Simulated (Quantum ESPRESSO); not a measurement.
# CaO (Fm-3m): phonons against volume, part 3 of 9

Wanted: mode Grüneisen parameters of CaO and a free-energy fit over volumes.

Experimental results on record:
- heat capacity C_P per formula unit 42.2 J/mol/K and bulk modulus 113 GPa near room temperature (given in “High-Throughput Prediction of Finite-Temperature Properties using the Quasi-Harmonic Approximation”, 2016, arXiv:1603.06924)

Quantum ESPRESSO 7.5; DFT PBE+D3(BJ), scalar-relativistic, plane waves, GBRV ultrasoft pseudopotentials.

So far. Step 2 (Probe on a coarse mesh): The start is under -2.0 GPa at this level and looks like an insulator or semiconductor on this mesh. Step 3 (Relaxation): After the last step pw.x solved the final cell once more on a basis chosen for it, which moves the energy without moving the atoms.

## Step 4: Ground state at this cell

A tight ground state at this cell gives the energy of this member; its pressure is the stress at this cutoff, which can carry an offset from the finite basis.

The input, scf.in:

```
&control
   calculation = 'scf'
   prefix = 'x'
   outdir = './tmp'
   pseudo_dir = './pseudo'
   tprnfor = .true.
   tstress = .true.
/
&system
   ibrav = 0
   nat = 2
   ntyp = 2
   ecutwfc = 45.0
   ecutrho = 270.0
   occupations = 'fixed'
   nbnd = 10
   vdw_corr = 'grimme-d3'
   dftd3_version = 4
   dftd3_threebody = .false.
/
&electrons
   conv_thr = 1.0d-12
   mixing_beta = 0.7
   electron_maxstep = 100
/
ATOMIC_SPECIES
 Ca     40.0780  Ca.upf
 O      15.9990  O.upf
CELL_PARAMETERS angstrom
     0.000000000    2.391660266    2.391660266
     2.391660266    0.000000000    2.391660266
     2.391660266    2.391660266    0.000000000
ATOMIC_POSITIONS crystal
 Ca     0.000000000   0.000000000   0.000000000
 O      0.500000000   0.500000000   0.500000000
K_POINTS automatic
 8 8 8 0 0 0
```

Command:

```console
OMP_NUM_THREADS=1 mpirun -n 8 pw.x -nk 8 -in scf.in > scf.out
```

The log of the run:

```text
[banner, memory and clock lines left out]
Program PWSCF v.7.5

     Message from routine setup:
     using ibrav=0 with symmetry is DISCOURAGED, use correct ibrav instead

     G-vector sticks info

     bravais-lattice index     =            0
     lattice parameter (alat)  =       6.3917  a.u.
     unit-cell volume          =     184.6397 (a.u.)^3
     number of atoms/cell      =            2
     number of atomic types    =            2
     number of electrons       =        16.00
     number of Kohn-Sham states=           10
     kinetic-energy cutoff     =      45.0000  Ry
     charge density cutoff     =     270.0000  Ry
     scf convergence threshold =      1.0E-12
     mixing beta               =       0.7000
     number of iterations used =            8  plain     mixing
     Exchange-correlation= SLA  PW   PBE  PBE
                           (   1   4   3   4   0   0   0)

     celldm(1)=   6.391655  celldm(2)=   0.000000  celldm(3)=   0.000000
     celldm(4)=   0.000000  celldm(5)=   0.000000  celldm(6)=   0.000000

     crystal axes: (cart. coord. in units of alat)
               a(1) = (   0.000000   0.707107   0.707107 )
               a(2) = (   0.707107   0.000000   0.707107 )
               a(3) = (   0.707107   0.707107   0.000000 )

     reciprocal axes: (cart. coord. in units 2 pi/alat)
               b(1) = ( -0.707107  0.707107  0.707107 )
               b(2) = (  0.707107 -0.707107  0.707107 )
               b(3) = (  0.707107  0.707107 -0.707107 )

     PseudoPot. # 1 for Ca read from file:
     ./pseudo/Ca.upf
     Pseudo is Ultrasoft + core correction, Zval = 10.0
     Using radial grid of  845 points,  6 beta functions with:
                l(1) =   0
                l(2) =   0
                l(3) =   1
                l(4) =   1
                l(5) =   2
                l(6) =   2
     Q(r) pseudized with  8 coefficients,  rinner =    1.500   1.500   1.500
                                                       1.500   1.500

     PseudoPot. # 2 for O  read from file:
     ./pseudo/O.upf
     Pseudo is Ultrasoft + core correction, Zval =  6.0
     Using radial grid of  737 points,  5 beta functions with:
                l(1) =   0
                l(2) =   0
                l(3) =   1
                l(4) =   1
                l(5) =   2
     Q(r) pseudized with  8 coefficients,  rinner =    0.900   0.900   0.900
                                                       0.900   0.900

     atomic species   valence    mass     pseudopotential
     Ca               10.00    40.07800     Ca( 1.00)
     O                 6.00    15.99900     O ( 1.00)

     48 Sym. Ops., with inversion, found

   Cartesian axes

     site n.     atom                  positions (alat units)
         1        Ca     tau(   1) = (   0.0000000   0.0000000   0.0000000  )
         2        O      tau(   2) = (   0.7071068   0.7071068   0.7071068  )

     DFT-D3 Dispersion Correction (no 3-body):
       Reference C6 values for interpolation:

         atom   Coordination number   C6
         O          0.000            31.01
         O          0.993            25.63
         O          1.989            20.74
         Ca         0.000          4705.37
         Ca         0.983          3050.38
         Ca         1.935           686.67

       Values used:

         atom   Coordination number  R0_AB[au]  C6      C8
         Ca        18.335            3.877    686.67 103151.01
         O          5.890            2.345     20.74    418.58

         Molecular C6 ( Ry / a.u.^6 ) =       912.38

     number of k points=    29
                       cart. coord. in units 2pi/alat
        k(    1) = (   0.0000000   0.0000000   0.0000000), wk =   0.0039062
        k(    2) = (   0.0883883   0.0883883  -0.0883883), wk =   0.0312500
        k(    3) = (   0.1767767   0.1767767  -0.1767767), wk =   0.0312500
        k(    4) = (   0.2651650   0.2651650  -0.2651650), wk =   0.0312500
        k(    5) = (  -0.3535534  -0.3535534   0.3535534), wk =   0.0156250
        k(    6) = (   0.1767767   0.0000000   0.0000000), wk =   0.0234375
        k(    7) = (   0.2651650   0.0883883  -0.0883883), wk =   0.0937500
        k(    8) = (   0.3535534   0.1767767  -0.1767767), wk =   0.0937500
        k(    9) = (  -0.2651650  -0.4419417   0.4419417), wk =   0.0937500
        k(   10) = (  -0.1767767  -0.3535534   0.3535534), wk =   0.0937500
        k(   11) = (  -0.0883883  -0.2651650   0.2651650), wk =   0.0937500
        k(   12) = (   0.0000000  -0.1767767   0.1767767), wk =   0.0468750
        k(   13) = (   0.3535534   0.0000000   0.0000000), wk =   0.0234375
        k(   14) = (   0.4419417   0.0883883  -0.0883883), wk =   0.0937500
        k(   15) = (  -0.1767767  -0.5303301   0.5303301), wk =   0.0937500
        k(   16) = (  -0.0883883  -0.4419417   0.4419417), wk =   0.0937500
[...]
k(   22) = (   0.3535534   0.1767767   0.0000000), wk =   0.0937500
        k(   23) = (  -0.2651650  -0.4419417   0.6187184), wk =   0.1875000
        k(   24) = (  -0.1767767  -0.3535534   0.5303301), wk =   0.0937500
        k(   25) = (  -0.1767767  -0.5303301   0.7071068), wk =   0.0937500
        k(   26) = (  -0.0883883  -0.4419417   0.6187184), wk =   0.1875000
        k(   27) = (   0.0000000  -0.3535534   0.5303301), wk =   0.0937500
        k(   28) = (  -0.7071068   0.1767767  -0.0000000), wk =   0.0468750
        k(   29) = (  -0.7071068   0.3535534   0.0000000), wk =   0.0234375

     Dense  grid:    13803 G-vectors     FFT dimensions: (  36,  36,  36)

     Smooth grid:     7631 G-vectors     FFT dimensions: (  27,  27,  27)

     Check: negative core charge=   -0.000003

     Initial potential from superposition of free atoms

     starting charge      15.9945, renormalised to      16.0000
     Starting wfcs are   14 randomized atomic wfcs

     per-process dynamical memory:    23.0 Mb

     Self-consistent Calculation

     iteration #  1     ecut=    45.00 Ry     beta= 0.70
     Davidson diagonalization with overlap
     ethr =  1.00E-02,  avg # of iterations =  2.0

     total energy              =    -107.30346689 Ry
     estimated scf accuracy    <       0.49472261 Ry

     iteration #  2     ecut=    45.00 Ry     beta= 0.70
     Davidson diagonalization with overlap
     ethr =  3.09E-03,  avg # of iterations =  3.9

     total energy              =    -107.27751047 Ry
     estimated scf accuracy    <       1.42231908 Ry

     iteration #  3     ecut=    45.00 Ry     beta= 0.70
     Davidson diagonalization with overlap
     ethr =  3.09E-03,  avg # of iterations =  3.0

     total energy              =    -107.55243254 Ry
[...]
iteration #  6     ecut=    45.00 Ry     beta= 0.70
     Davidson diagonalization with overlap
     ethr =  1.02E-07,  avg # of iterations =  4.3

     total energy              =    -107.55377468 Ry
     estimated scf accuracy    <       0.00000469 Ry

     iteration #  7     ecut=    45.00 Ry     beta= 0.70
     Davidson diagonalization with overlap
     ethr =  2.93E-08,  avg # of iterations =  2.0

     total energy              =    -107.55377542 Ry
     estimated scf accuracy    <       0.00000026 Ry

     iteration #  8     ecut=    45.00 Ry     beta= 0.70
     Davidson diagonalization with overlap
     ethr =  1.64E-09,  avg # of iterations =  3.5

     total energy              =    -107.55377542 Ry
     estimated scf accuracy    <       0.00000055 Ry

     iteration #  9     ecut=    45.00 Ry     beta= 0.70
     Davidson diagonalization with overlap
     ethr =  1.64E-09,  avg # of iterations =  2.3

     total energy              =    -107.55377549 Ry
     estimated scf accuracy    <       0.00000001 Ry

     iteration # 10     ecut=    45.00 Ry     beta= 0.70
     Davidson diagonalization with overlap
     ethr =  7.44E-11,  avg # of iterations =  3.7

     total energy              =    -107.55377550 Ry
     estimated scf accuracy    <          5.0E-10 Ry

     iteration # 11     ecut=    45.00 Ry     beta= 0.70
     Davidson diagonalization with overlap
     ethr =  3.11E-12,  avg # of iterations =  3.2

     total energy              =    -107.55377550 Ry
     estimated scf accuracy    <          6.4E-10 Ry

     iteration # 12     ecut=    45.00 Ry     beta= 0.70
     Davidson diagonalization with overlap
     ethr =  3.11E-12,  avg # of iterations =  1.7

     total energy              =    -107.55377550 Ry
     estimated scf accuracy    <          1.2E-10 Ry

     iteration # 13     ecut=    45.00 Ry     beta= 0.70
     Davidson diagonalization with overlap
     ethr =  7.75E-13,  avg # of iterations =  2.3

     total energy              =    -107.55377550 Ry
     estimated scf accuracy    <          1.7E-12 Ry

     iteration # 14     ecut=    45.00 Ry     beta= 0.70
     Davidson diagonalization with overlap
     ethr =  1.00E-13,  avg # of iterations =  2.6

     total energy              =    -107.55377550 Ry
     estimated scf accuracy    <          1.7E-12 Ry

     iteration # 15     ecut=    45.00 Ry     beta= 0.70
     Davidson diagonalization with overlap
     ethr =  1.00E-13,  avg # of iterations =  1.0

     End of self-consistent calculation

          k = 0.0000 0.0000 0.0000 (   941 PWs)   bands (ev):

   -29.6408 -10.3933 -10.3933 -10.3933  -7.5613   7.9432   7.9432   7.9432
    12.8125  14.2233

          k = 0.0884 0.0884-0.0884 (   932 PWs)   bands (ev):

   -29.6250 -10.6170 -10.4014 -10.4014  -7.3282   7.4085   7.7295   7.7295
    13.4950  14.1845

          k = 0.1768 0.1768-0.1768 (   935 PWs)   bands (ev):

   -29.5866 -11.0602 -10.4209 -10.4209  -6.8602   6.4014   7.2721   7.2721
    14.2581  14.9550

          k = 0.2652 0.2652-0.2652 (   941 PWs)   bands (ev):

   -29.5478 -11.4253 -10.4401 -10.4401  -6.4669   5.5882   6.8749   6.8749
    14.7240  16.0077

          k =-0.3536-0.3536 0.3536 (   960 PWs)   bands (ev):

   -29.5316 -11.5618 -10.4480 -10.4480  -6.3174   5.2840   6.7237   6.7237
    15.0758  16.3876

          k = 0.1768 0.0000 0.0000 (   937 PWs)   bands (ev):

   -29.6198 -10.6222 -10.4282 -10.4282  -7.2879   7.1039   7.8234   7.8234
    13.5572  13.6891

          k = 0.2652 0.0884-0.0884 (   939 PWs)   bands (ev):

   -29.5891 -10.9298 -10.4609 -10.4459  -6.9831   6.4619   7.4577   7.5629
    13.4952  14.5314

          k = 0.3536 0.1768-0.1768 (   931 PWs)   bands (ev):

   -29.5506 -11.2739 -10.4803 -10.4763  -6.6468   5.8873   6.9535   7.1525
    13.8943  15.6026

          k =-0.2652-0.4419 0.4419 (   937 PWs)   bands (ev):

   -29.5269 -11.4641 -10.5154 -10.4754  -6.4490   5.5409   6.7420   6.8417
    14.7056  15.6078

          k =-0.1768-0.3536 0.3536 (   943 PWs)   bands (ev):

   -29.5322 -11.4290 -10.5372 -10.4489  -6.4682   5.5811   6.7723   6.8886
    14.7945  15.5779

          k =-0.0884-0.2652 0.2652 (   943 PWs)   bands (ev):

   -29.5633 -11.1875 -10.5224 -10.4162  -6.7031   6.0349   6.9722   7.2818
    14.1942  15.3042

          k = 0.0000-0.1768 0.1768 (   941 PWs)   bands (ev):

   -29.6017 -10.8517 -10.4667 -10.3965  -7.0589   6.7587   7.3590   7.6685
    14.0051  14.2441

          k = 0.3536 0.0000 0.0000 (   950 PWs)   bands (ev):

   -29.5694 -10.9383 -10.5123 -10.5123  -7.0068   6.2493   7.6442   7.6442
    12.6767  14.6980

          k = 0.4419 0.0884-0.0884 (   942 PWs)   bands (ev):

   -29.5389 -11.0919 -10.5655 -10.5452  -6.9273   6.1555   7.3180   7.4522
    12.6222  15.5343

          k =-0.1768-0.5303 0.5303 (   938 PWs)   bands (ev):

   -29.5154 -11.2190 -10.6613 -10.5406  -6.7841   6.1463   6.8535   7.1344
[...]
k =-0.0884-0.4419 0.4419 (   945 PWs)   bands (ev):

   -29.5129 -11.2607 -10.7303 -10.5013  -6.6532   5.9645   6.8427   6.8850
[...]
k = 0.0000-0.3536 0.3536 (   931 PWs)   bands (ev):

[...]
k = 0.5303-0.0000 0.0000 (   950 PWs)   bands (ev):

[...]
k =-0.0884-0.6187 0.6187 (   953 PWs)   bands (ev):

[...]
k = 0.0000-0.5303 0.5303 (   955 PWs)   bands (ev):

[...]
k =-0.7071 0.0000 0.0000 (   950 PWs)   bands (ev):

[...]
k = 0.3536 0.1768 0.0000 (   942 PWs)   bands (ev):

   -29.5585 -11.0999 -10.5593 -10.4583  -6.8163   6.1123   7.1547   7.4270
    13.3610  15.1859

          k =-0.2652-0.4419 0.6187 (   939 PWs)   bands (ev):

   -29.5277 -11.2599 -10.6267 -10.4969  -6.6683   5.9313   6.8613   7.0972
    13.8735  15.5377

          k =-0.1768-0.3536 0.5303 (   948 PWs)   bands (ev):

   -29.5149 -11.3246 -10.6423 -10.5234  -6.6117   5.8797   6.8081   6.8755
    14.7627  14.8426

          k =-0.1768-0.5303 0.7071 (   944 PWs)   bands (ev):

   -29.5160 -11.0957 -10.6515 -10.6012  -6.9562   6.3109   7.1271   7.3076
    12.6938  15.8943

          k =-0.0884-0.4419 0.6187 (   938 PWs)   bands (ev):

   -29.5031 -11.0666 -10.7799 -10.6279  -6.8808   6.4480   6.8297   7.0637
    13.5041  15.3932

          k = 0.0000-0.3536 0.5303 (   938 PWs)   bands (ev):

   -29.5080 -11.1390 -10.7832 -10.5681  -6.7603   6.1915   6.8899   6.9271
    14.4540  14.6742

          k =-0.7071 0.1768-0.0000 (   952 PWs)   bands (ev):

   -29.4986 -10.9661 -10.7425 -10.6896  -7.1167   6.6931   7.0861   7.2842
    12.4474  16.3419

          k =-0.7071 0.3536 0.0000 (   932 PWs)   bands (ev):

   -29.4980 -10.8440 -10.8290 -10.8290  -6.9145   6.6433   6.8872   6.8872
    14.3163  14.3163

     highest occupied, lowest unoccupied level (ev):     7.9432   11.6010

!    total energy              =    -107.55377550 Ry
     estimated scf accuracy    <          7.9E-13 Ry

     The total energy is the sum of the following terms:
     one-electron contribution =     -25.38505837 Ry
     hartree contribution      =      20.73910664 Ry
     xc contribution           =     -19.41823169 Ry
     ewald contribution        =     -83.44898272 Ry
     DFT-D3 Dispersion         =      -0.04060936 Ry

     convergence has been achieved in  15 iterations

     Forces acting on atoms (cartesian axes, Ry/au):

     atom    1 type  1   force =    -0.00000000   -0.00000000    0.00000000
     atom    2 type  2   force =     0.00000000    0.00000000   -0.00000000

     Total force =     0.000000     Total SCF correction =     0.000000

     Computing stress (Cartesian axis) and pressure

          total   stress  (Ry/bohr**3)                   (kbar)     P=        0.13
   0.00000086   0.00000000   0.00000000            0.13        0.00        0.00
   0.00000000   0.00000086  -0.00000000            0.00        0.13       -0.00
   0.00000000  -0.00000000   0.00000086            0.00       -0.00        0.13

     XML data file, charge density, pseudopotentials, collected wavefunctions
```

Wall time 2.7 s (8 MPI ranks of Arm Neoverse V1, shared host).

On a basis chosen for the relaxed cell the pressure is 0.013 GPa, small enough for phonons.

## Step 5: Ph1.000 field d3hess

The input, d3hess.in:

```
&input
   prefix = 'x'
   outdir = './tmp'
   step = 0.001
/
```

Command:

```console
d3hess.x -in d3hess.in > d3hess.out
```

The log of the run:

```text
[banner, memory and clock lines left out]
Program d3hess v.7.5

     ./tmp/x.save/

     IMPORTANT: XC functional enforced from input :
     Exchange-correlation= PBE
                           (   1   4   3   4   0   0   0)
     Any further DFT definition will be discarded
     Please, verify this is what you really want

     G-vector sticks info

     Check: negative core charge=   -0.000003

     Differentiation step:           0.001000000000
     DFT-D3 version:    4
     DFT-D3 threebody: F
     Using a general (and memory consuming) algorithm for any q

 |G(force)| =   5.7835260801738448E-003  supercell gradient
 |G(force)| =   1.4578566214765814E-008  supercell gradient for atoms in the unit cell
 |G(force)| =   1.4578566214765814E-008  unit cell gradient

     Number of images for CN:    8   8   8

     Number of images for VdW:   19  19  19

     DFT-D3 dispersion forces in the unit cell:
     atom    1 type  1   force =    -0.00000000   -0.00000000   -0.00000000
     atom    2 type  2   force =     0.00000000    0.00000000    0.00000000

     Number of cells replicated along each semiaxis:   19  19  19

     Number of cells used for Hessian allocations:   19  19  19
     Number of cells in the supercell (Hessian):     59319
     Number of atoms in the supercell (Hessian):    118638
     Hessian allocation dimensions:   2135484

     Three body terms in DFT-D3 disabled for Hessian calculation
     Displacement step:    1   1  -1

 |G(force)| =   1.0464840254979561E-002  supercell gradient
 |G(force)| =   1.5449430372569547E-007  supercell gradient for atoms in the unit cell
 |G(force)| =   1.5449430372569547E-007  unit cell gradient
     Displacement step:    1   1   1

 |G(force)| =   1.0464729194071052E-002  supercell gradient
 |G(force)| =   1.4279180074604726E-007  supercell gradient for atoms in the unit cell
 |G(force)| =   1.4279180074604726E-007  unit cell gradient
 |H(unit cell)| =   2.8558225983567755E-007
     Displacement step:    1   2  -1

 |G(force)| =   1.0464840254979438E-002  supercell gradient
 |G(force)| =   1.5449430372662559E-007  supercell gradient for atoms in the unit cell
 |G(force)| =   1.5449430372662559E-007  unit cell gradient
     Displacement step:    1   2   1

 |G(force)| =   1.0464729194071053E-002  supercell gradient
 |G(force)| =   1.4279180074578261E-007  supercell gradient for atoms in the unit cell
 |G(force)| =   1.4279180074578261E-007  unit cell gradient
 |H(unit cell)| =   2.8558225983690485E-007
     Displacement step:    1   3  -1

 |G(force)| =   1.0464840254979393E-002  supercell gradient
 |G(force)| =   1.5449430372450648E-007  supercell gradient for atoms in the unit cell
 |G(force)| =   1.5449430372450648E-007  unit cell gradient
     Displacement step:    1   3   1

 |G(force)| =   1.0464729194071124E-002  supercell gradient
 |G(force)| =   1.4279180074565318E-007  supercell gradient for atoms in the unit cell
 |G(force)| =   1.4279180074565318E-007  unit cell gradient
 |H(unit cell)| =   2.8558225983520274E-007
     Displacement step:    2   1  -1

 |G(force)| =   5.7836115143319426E-003  supercell gradient
 |G(force)| =   9.1368231434504296E-008  supercell gradient for atoms in the unit cell
 |G(force)| =   9.1368231434504296E-008  unit cell gradient
     Displacement step:    2   1   1

 |G(force)| =   5.7836970529743523E-003  supercell gradient
 |G(force)| =   1.0307073441353275E-007  supercell gradient for atoms in the unit cell
 |G(force)| =   1.0307073441353275E-007  unit cell gradient
 |H(unit cell)| =   1.8273512121486004E-007
     Displacement step:    2   2  -1

 |G(force)| =   5.7836115143319175E-003  supercell gradient
 |G(force)| =   9.1368231433996804E-008  supercell gradient for atoms in the unit cell
 |G(force)| =   9.1368231433996804E-008  unit cell gradient
     Displacement step:    2   2   1

 |G(force)| =   5.7836970529743705E-003  supercell gradient
 |G(force)| =   1.0307073441441113E-007  supercell gradient for atoms in the unit cell
 |G(force)| =   1.0307073441441113E-007  unit cell gradient
 |H(unit cell)| =   1.8273512121290236E-007
     Displacement step:    2   3  -1

 |G(force)| =   5.7836115143319539E-003  supercell gradient
 |G(force)| =   9.1368231435231964E-008  supercell gradient for atoms in the unit cell
 |G(force)| =   9.1368231435231964E-008  unit cell gradient
     Displacement step:    2   3   1

 |G(force)| =   5.7836970529742508E-003  supercell gradient
 |G(force)| =   1.0307073441426748E-007  supercell gradient for atoms in the unit cell
 |G(force)| =   1.0307073441426748E-007  unit cell gradient
 |H(unit cell)| =   1.8273512121338429E-007

     Writing Hessian on file: ./tmp/x.hess

Note: The following floating-point exceptions are signalling: IEEE_UNDERFLOW_FLAG
```

It took 2.2 s on 1 thread.

(Part 3 of 9 ends here.)

[Logs are printed without paths, hosts, clocks, repeated set-up lines and the standing remarks that a program may print on its own settings, such as how far it seeks lower states.]

[Hosts, paths, dates, database ids (printed as entryN), source tags and the programs' standing remarks are cut or masked in the printed files.]

[A step with changed settings may run another functional than the one named; its input shows which.]

[Of the runs on displaced cells, only some may be shown.]
